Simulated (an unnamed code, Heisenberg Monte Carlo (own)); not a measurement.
## CoO: checking a spin model with pencil and paper

Given the computed couplings of CoO, work out by hand what they imply, and check the program's own numbers.

Method: PBE with U = 3.5 eV on Co d; plane-wave spin-polarised DFT, collinear, default PAW files, exchange couplings from one run's states, in the unnamed code.

In doubt: couplings from runs with rigid moments are approximate, which bears on exchange couplings and what follows from them.

**1. Set-up**

The structure is tetragonal, space group I4/mmm (No. 139). Conventional cell: a = 3.016 Å, b = 3.016 Å, c = 4.214 Å, α = 90.00°, β = 90.00°, γ = 90.00°. Nearest to Co lie 6 O at 2.11 to 2.13 Å. Nearest to O lie 6 Co at 2.11 to 2.13 Å. Farther neighbours and most contacts between anions are not listed.

As a file:

```cif
data_structure
_symmetry_space_group_name_H-M 'P 1'
_symmetry_Int_Tables_number 1
_cell_length_a 2.9981
_cell_length_b 5.9962
_cell_length_c 2.9981
_cell_angle_alpha 119.605
_cell_angle_beta 119.605
_cell_angle_gamma 90.686
_cell_volume 38.34
loop_
_atom_site_label
_atom_site_type_symbol
_atom_site_fract_x
_atom_site_fract_y
_atom_site_fract_z
_atom_site_occupancy
Co1 Co 0.00000 0.00000 0.00000 1
Co2 Co 0.00000 0.50000 0.00000 1
O3 O 0.50000 0.25000 0.00000 1
O4 O 0.50000 0.75000 0.00000 1
```

**2. Given**

Contents of input.yaml:

```yaml
crystal:
  lattice:
    - [-1.508, 1.508, 2.1072475377]
    - [3.016, -3.016, 4.2144950754]
    - [1.508, 1.508, -2.1072475377]
  atoms:
    - { symbol: Co, position: [0.0, 0.0, 0.0], spin: 2.5 }
    - { symbol: Co, position: [0.0, 0.5, 0.0], spin: -2.5 }
    - { symbol: O, position: [0.5, 0.25, 0.0] }
    - { symbol: O, position: [0.5, 0.75, 0.0] }
magnetization:
  spin_polarized: true
kpoints:
  mp_grid: { grid: [14, 7, 14] }
  band_path:
    path:
      - [0.0, 0.0, 0.0]
      - [0.3445074879, -0.6890149759, 0.3445074879]
      - [0.6554925121, -0.3109850241, -0.3445074879]
      - [0.5, 0.0, -0.5]
      - [0.0, 0.0, 0.0]
      - [0.5, 0.5, -0.5]
      - [0.6859850241, 0.1280299517, -0.3140149759]
    npoints: 11
hamiltonian:
  xc: pbe
  hubbard:
    sites: [{ species: Co, l: d, u_eff: 3.5, starting_ns: occupation_matrices }]
scf:
  occupations: { method: fermi_dirac, width: 0.02 }
  lower_state_search: "off"
output:
  write_bands: true
  eigenstates:
    nscf_kmesh: { grid: [16, 8, 16] }
    top_band: c46
    exchange_couplings: { magnetic: [{ species: Co }] }
checkpoint:
  read: ground.run
```

On the command line:

```sh
$ dft run input.yaml --threads 2 --pin off --max-ram 5120MiB --backend cpu --events-out ev --progress --plain --runs-dir out
```

Numbers of over 12 decimals in the logs are rounded to 6 here.

What it wrote:

```text
[...]
k-point 1 ↑: bands = [... 19 lower, 11.4930, 11.6931, 11.8064, 12.1780, 15.6051, 15.8645, 16.7715, 16.9274, ... 4 higher]
  k-point 2 ↑: bands = [... 19 lower, 11.5080, 11.7011, 12.0225, 12.2019, 15.6230, 16.1709, 16.9230, 17.4238, ... 4 higher]
  k-point 371 ↓: bands = [... 19 lower, 11.7226, 11.9457, 12.2491, 12.5893, 15.8848, 16.7051, 16.7585, 21.0902, ... 4 higher]
Occupation matrices written to <dir>
[key lines of the parts left out:]
SCF converged after 16 iterations
Magnetization: 0.0000 μB (23.0000 up, 23.0000 down)
Free energy (F): -11382.903297 eV
Fermi energy:    14.174508 eV
```

Run time: 4.5 min. Hardware: 2 threads of Arm Neoverse V1, shared host; peak memory 2.2 GiB.

No rotation is typed; constrained moments failed or did not fit here, and the run fell back to rigid ones.

This run about the antiferromagnetic state, at rigid moments, gave the couplings below. The convention is E = −Σ J_ij e_i·e_j over ordered pairs of unit vectors, so every pair counts twice and J > 0 favours parallel moments. The Co atoms that carry the moments see the same couplings, so one of them stands for all; s is +1 for neighbours whose moment is parallel in this state and −1 for opposed ones.

```
distance (Å)  neighbours z   s  J (meV)
        3.00             4  +1    0.878
        3.00             4  -1   -0.463
        3.02             2  +1    0.741
        3.02             2  -1   -0.398
        4.21             2  -1    -8.01
        4.27             4  -1    -7.89
```

Shells beyond 4.27 Å are left out: from this cut on the running sum stays, over the next shells, within 2.5 % of the sum out to 9.5 Å, so closeness to the program's value is partly built in; the exercise shows the formula.

**3. Mean-field temperature**

Replace the neighbours of one spin by their thermal mean, ⟨e_j⟩ = s_j m ẑ. Since each pair enters the energy twice, the spin feels E = −h e_z with h = 2 J₀ m and J₀ = Σ z s J. A classical unit vector in this field has m = L(h/k_BT), and the Langevin function starts as L(x) ≈ x/3. A solution with m ≠ 0 first appears where 2 J₀/(3 k_BT) = 1.

| distance (Å) | z × s × J | term (meV) | running J₀ (meV) | 2 J₀/3k_B (K) |
| --- | --- | --- | --- | --- |
| 3.00 | 4 × (+1) × (0.878) | 3.51 | 3.51 | 27.2 |
| 3.00 | 4 × (-1) × (-0.463) | 1.85 | 5.36 | 41.5 |
| 3.02 | 2 × (+1) × (0.741) | 1.48 | 6.85 | 53.0 |
| 3.02 | 2 × (-1) × (-0.398) | 0.796 | 7.64 | 59.1 |
| 4.21 | 2 × (-1) × (-8.01) | 16.0 | 23.7 | 183 |
| 4.27 | 4 × (-1) × (-7.89) | 31.6 | 55.2 | 427 |

With k_B = 0.08617 meV/K: T = 2 × 55.22 / (3 × 0.08617) = 427 K. The program, summing all shells, gives 418 K.

**4. A check against total energies**

The energy of a collinear order is −Σ z s J a spin, with the signs s of that order. Summed by program over every pair out to 9.5 Å, against the free energies of self-consistent runs at a smearing of 0.02 eV (meV a magnetic atom, above «antiferro q=(0,1/2,0) +−»; q in fractions of the reciprocal vectors of the smallest cell):

| typed order | from the couplings | self-consistent | largest moment (μB) |
| --- | --- | --- | --- |
| ferro + | 102 | 98.4 | 2.59 |
| antiferro q=(0,0,1/2) +− | 103 | 114 | 2.59 |
| antiferro q=(1/2,1/2,1/2) +− | 103 | 114 | 2.58 |

**5. Summary of results**

```
J₀ from the table                     : 55.2 meV
mean-field temperature by hand        : 427 K
mean-field temperature of the program : 418 K
```

**Reading.** The table gives J₀ = 55.2 meV and a mean-field temperature of 427 K, 2.3 % from the program's value. Summed by distance, the neighbours at 4.27 Å support the order most, with 31.6 meV. The couplings miss the energies of the other orders by up to 10 %; leaving out the last 1 Å of pairs moves the sums by up to 0.189 meV. Fluctuations lower the estimate: 329 K by Tyablikov, 311 K by Monte Carlo (own code), smoothed heat-capacity peak and 347 K by its susceptibility peak, against 418 K in mean field.

Caveats: This exercise is set only for crystals whose listed pairs give the program's mean-field value within 4 %, so that agreement is no test of the method. Temperatures are for classical spins of fixed length. Couplings at rigid moments can miss size and sign. The cell is a database entry; whether it is the phase that this substance takes at low temperature was not checked, so the results belong to this structure alone. The program's own search for lower states was off in the run that this rests on.

[Logs and program files are shortened in this print: banners, set-up blocks, solver, clock and traceback lines can be left out without a mark of their own.]

[Logs are printed without paths, hosts, clocks, repeated set-up lines and the standing remarks that a program may print on its own settings, such as how far it seeks lower states.]

[Hosts, paths, dates, database ids (printed as entryN), source tags and the programs' standing remarks are cut or masked in the printed files.]

[Where a cell is said to come from a database of computed structures, the database is the Materials Project.]
